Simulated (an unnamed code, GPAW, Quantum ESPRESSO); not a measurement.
# Bands by layer and vacuum level of monolayer T-VS2, part 3 of 8

Aim: the bands that angle-resolved photoemission would see on monolayer T-VS2, and the vacuum level.

unnamed code, Quantum ESPRESSO 7.5 and GPAW 26.7.0; DFT, PBEsol, plane-wave PAW, default files, scalar-relativistic (the session's first sound run).

So far: The structure; Relaxation; Bands by layer.

### 3. Bands by layer (continued)

Regions along c: top from 10.0 to 14.3 Å, middle from 8.3 to 9.5 Å.

States with weight above 0.08 nearest the zero at K of the zone, within the window kept, -6.0 to 2.9 eV (levels that the program groups as degenerate share a row):

| E (eV) | weight, total | weight, top | weight, middle | spin |
| --- | --- | --- | --- | --- |
| -3.18 | 1.00 | 0.39 | 0.05 | up |
| -3.16 | 1.00 | 0.39 | 0.05 | down |
| -2.83 | 2.00 | 0.51 | 0.71 | up |
| -2.73 | 2.00 | 0.52 | 0.68 | down |
| 0.28 | 1.00 | 0.03 | 0.76 | up |
| 0.69 | 2.00 | 0.17 | 1.48 | up |
| 0.88 | 1.00 | 0.03 | 0.76 | down |
| 1.22 | 2.00 | 0.16 | 1.50 | down |
| 2.57 | 2.00 | 0.28 | 1.19 | up |
| 2.82 | 2.00 | 0.27 | 1.21 | down |

States with weight above 0.08 nearest the zero at Γ of the zone, within the window kept, -6.0 to 2.9 eV (levels that the program groups as degenerate share a row):

| E (eV) | weight, total | weight, top | weight, middle | spin |
| --- | --- | --- | --- | --- |
| -3.16 | 2.00 | 0.28 | 1.04 | up |
| -3.00 | 2.00 | 0.30 | 0.98 | down |
| -1.78 | 1.00 | 0.31 | 0.14 | up |
| -1.77 | 1.00 | 0.30 | 0.14 | down |
| -0.53 | 2.00 | 0.07 | 1.53 | up |
| 0.06 | 2.00 | 0.07 | 1.52 | down |
| 0.12 | 1.00 | 0.14 | 0.48 | up |
| 0.16 | 2.00 | 0.75 | 0.10 | down |
| 0.20 | 2.00 | 0.75 | 0.10 | up |
| 0.66 | 1.00 | 0.14 | 0.49 | down |

States with weight above 0.08 nearest the zero at M of the zone, within the window kept, -6.0 to 2.9 eV (levels that the program groups as degenerate share a row):

| E (eV) | weight, total | weight, top | weight, middle | spin |
| --- | --- | --- | --- | --- |
| -2.28 | 1.00 | 0.31 | 0.21 | up |
| -2.25 | 1.00 | 0.31 | 0.21 | down |
| -1.49 | 1.00 | 0.34 | 0.11 | down |
| -1.48 | 1.00 | 0.33 | 0.11 | up |
| -0.83 | 1.00 | 0.14 | 0.53 | up |
| -0.36 | 1.00 | 0.14 | 0.53 | down |
| 0.44 | 1.00 | 0.01 | 0.93 | up |
| 0.95 | 1.00 | 0.03 | 0.82 | up |
| 1.03 | 1.00 | 0.01 | 0.93 | down |
| 1.56 | 1.00 | 0.03 | 0.83 | down |

The largest force component on a free atom is 0.047 eV/Å, a little over the usual target of 0.03 eV/Å. At the Fermi level the DOS is 1.95 states/eV a cell, and on the broadened curves V 3d holds 75 % of the total there.

### 4. With spin–orbit coupling

This step: DFT, PBEsol, plane-wave PAW, default files, with spin-orbit coupling (unnamed code).

Spin–orbit coupling splits and shifts levels of heavy atoms, so the bands are solved again with spinors.

File input.yaml:

```yaml
crystal:
  lattice:
    - [3.2685498829, 3.0e-10, 0.0]
    - [-1.6342749417, 2.830647232, 0.0]
    - [0.0, 0.0, 17.8461422402]
  atoms:
    - { symbol: S, position: [0.3333333333, 0.6666666667, 0.5790280461] }
    - { symbol: V, position: [0.6666666667, 0.3333333333, 0.5], spin: 2.0, spin_axis: [0, 0, 1] }
    - { symbol: S, position: [0.0, 0.0, 0.4209719539] }
magnetization:
  noncollinear: true
  spin_orbit: true
kpoints:
  mp_grid: { grid: [12, 12, 1] }
  band_path:
    path:
      - [0.3333333333333, 0.3333333333333, 0.0]
      - [0.0, 0.0, 0.0]
      - [0.5, 0.0, 0.0]
      - [0.3333333333333, 0.3333333333333, 0.0]
    npoints: 20
scf:
  occupations: { method: fermi_dirac, width: 0.05 }
  n_extra_bands: 16
hamiltonian:
  xc: pbesol
  pseudopotentials: { kind: paw_fr }
output:
  forces: true
  write_potential: true
  volumetric_format: []
  fatbands: true
```

Run with:

```sh
> dft run input.yaml --threads 4 --pin off --max-ram 12288MiB --backend cpu --events-out ev --progress --plain --runs-dir out
```

Numbers of over 12 decimals in the logs are rounded to 6 here.

The log of the run:

```text
[...]
Crystal: 3 atoms, lattice volume = 165.115 Å³
Basis set: ecut = 420 eV, 3299 PW (Γ), exchange–correlation on 48×48×240 points (8 copies of the dense FFT grid, shifted against one another)
Bands: 41, of which v1, the nominal top of the filled ones, is band 25 counted from 1 (24 counted from 0)
Symmetry: 6 space group operations + 6 with time reversal
[...]
k-points: 19 of 144 (time reversal used)
Projection manifold: j_resolved (fully-relativistic pseudo-atomic orbitals)
[...]
Starting moments: Σ|m| = 2 μB on 1 of 3 sites
[...]
SCF iter   1: F=—  HF=-4658.161920 eV  |F-HF|=—  |Δ(HF+E_count)|=         —  Δρ=4.89e-2  dr2=2.17e0  dr2_m=9.05e-1  ethr=3.10e-3  |M|=9.69e-1 ∫|m|=1.30e0 μB  |m|>n=1.6e-1 m-floor=1.6e-1 τ_xc=1.5e-15 mc-row=1.6e-1  β_m=0.30  ⟨swp⟩=11.5  Hψ=5301  notcnv=0  defer=53
[...]
SCF iter   9: F=—  HF=-4657.834018 eV  |F-HF|=—  |Δ(HF+E_count)|=   3.09e-3  Δρ=6.64e-3  dr2=3.62e-6  dr2_m=1.67e-2  ethr=4.05e-7  |M|=7.79e-1 ∫|m|=1.07e0 μB  |m|>n=2.5e-1 m-floor=2.5e-1 τ_xc=2.7e-4 mc-row=2.5e-1 uncertified=3064  β_m=0.30  ⟨swp⟩=2.2  Hψ=1118  notcnv=0  defer=133
[...]
spin-set hold released at iteration 9 (site moments contracting): the magnetisation degrees of freedom join the quasi-Newton model from the next iteration; the mixer history was flushed
SCF iter  10: F=—  HF=-4657.836115 eV  |F-HF|=—  |Δ(HF+E_count)|=   2.10e-3  Δρ=5.60e-3  dr2=3.49e-5  dr2_m=1.19e-2  ethr=1.45e-8  |M|=7.65e-1 ∫|m|=1.04e0 μB  |m|>n=2.3e-1 m-floor=2.3e-1 τ_xc=2.8e-4 mc-row=2.3e-1 uncertified=3286  β_m=0.41  ⟨swp⟩=3.0  Hψ=1557  notcnv=0  defer=133
[...]
SCF iter  19: F=-4657.843452 eV  HF=-4657.843452 eV  |F-HF|=1.04e-9  |Δ(HF+E_count)|=   9.51e-8  Δρ=1.29e-6  dr2=1.33e-9  dr2_m=6.31e-10  ethr=8.68e-12  |M|=5.89e-1 ∫|m|=7.50e-1 μB  |m|>n=0.0e0 m-floor=0.0e0 τ_xc=1.6e-4 mc-row=0.0e0 uncertified=246  ⟨swp⟩=10.5  Hψ=4637  notcnv=0
SCF 1 converged in 19 iterations: F = -4657.843452 eV  dr2 = 1.33e-9
[...]
SCF converged after 19 iterations
Magnetization: |M| = 0.5888 μB,  M = (+0.0000, +0.0000, +0.5888) μB
Absolute magnetization: 0.7494 μB (∫|m|, with the PAW one-centre terms)
  site 0: m = (+0.0000, -0.0000, -0.0244) μB, |m| = 0.0244 μB  (R = 0.97 Å)
  site 1: m = (+0.0000, -0.0000, +0.5295) μB, |m| = 0.5295 μB  (R = 0.97 Å)
  site 2: m = (+0.0000, +0.0000, -0.0244) μB, |m| = 0.0244 μB  (R = 0.97 Å)
Free energy (F): -4657.843452 eV
[...]
Internal energy: -4657.826622 eV  (E = F + TS)
E sigma→0 (E₀):  -4657.835037 eV
Entropy (-TS):   -0.016830 eV (-5.610 meV/atom)
Fermi energy:    -1.026149 eV
[...]
--- Forces (eV/Å), atoms counted from 1 ---
  atom   1  S      0.00000000     0.00000000     0.04726987
  atom   2  V      0.00000000     0.00000000     0.00000000
  atom   3  S     -0.00000000     0.00000000    -0.04726987
  max |Σ_I F_I| component: 3.61e-20 eV/Å
--- Band table (eV; the first three rows and the last of 19) ---
  k-point 0: bands = [... 21 lower, -1.5507, -0.9775, -0.9668, -0.9036, -0.8958, -0.8650, -0.8240, -0.7855, ... 12 higher]
  k-point 1: bands = [... 21 lower, -1.8469, -1.7959, -1.5043, -1.1772, -0.7190, -0.5816, -0.4833, -0.3613, ... 12 higher]
  k-point 2: bands = [... 21 lower, -2.2785, -2.2409, -2.0179, -1.3425, -0.8343, -0.3051, -0.2524, 0.0259, ... 12 higher]
  k-point 18: bands = [... 21 lower, -3.8578, -3.7616, -3.7577, -0.7475, -0.3474, -0.3150, -0.1488, 0.1793, ... 12 higher]
```

Wall time 47 s (4 threads of Arm Neoverse V2, shared host); peak memory 0.99 GiB.

Numbers from this step:

- free energy: -4657.8435 eV
- energy at zero smearing: -4657.8350 eV
- smearing term TS: 0.01683 eV
- magnetization: 0.5888 μB
- absolute magnetization: 0.7494 μB
- symmetry operations: 6

Electronic bands along the path, in eV, zero at the Fermi level; # counts the bands kept:

| point | #8 | #9 | #10 | #11 | #12 | #13 | #14 | #15 |
| --- | --- | --- | --- | --- | --- | --- | --- | --- |
| K | -2.83 | -2.73 | -2.73 | 0.28 | 0.68 | 0.71 | 0.88 | 1.21 |
| halfway | -2.33 | -1.35 | -1.31 | -0.18 | 0.38 | 0.61 | 0.96 | 0.98 |
| Γ | -0.53 | 0.05 | 0.06 | 0.12 | 0.13 | 0.16 | 0.20 | 0.24 |
| halfway | -1.37 | -1.32 | -1.31 | -0.53 | -0.03 | 0.78 | 0.89 | 1.19 |
| M | -2.25 | -1.49 | -1.48 | -0.83 | -0.36 | 0.44 | 0.95 | 1.03 |
| halfway | -2.66 | -2.40 | -2.35 | -0.05 | 0.41 | 0.58 | 0.82 | 1.14 |
| K | -2.83 | -2.73 | -2.73 | 0.28 | 0.68 | 0.71 | 0.88 | 1.21 |

Of the bands kept, 4 cross the Fermi level on this path (spinor bands, one electron each).

(Part 3 of 8 ends here.)

[Logs are printed without paths, hosts, clocks, repeated set-up lines and the standing remarks that a program may print on its own settings, such as how far it seeks lower states.]

[Hosts, paths, dates, database ids (printed as entryN), source tags and the programs' standing remarks are cut or masked in the printed files.]

[Maps of the electrostatic potential energy from the unnamed code leave out the sawtooth potential of an applied field or a dipole correction, so their vacuum need not be flat; work functions include it.]
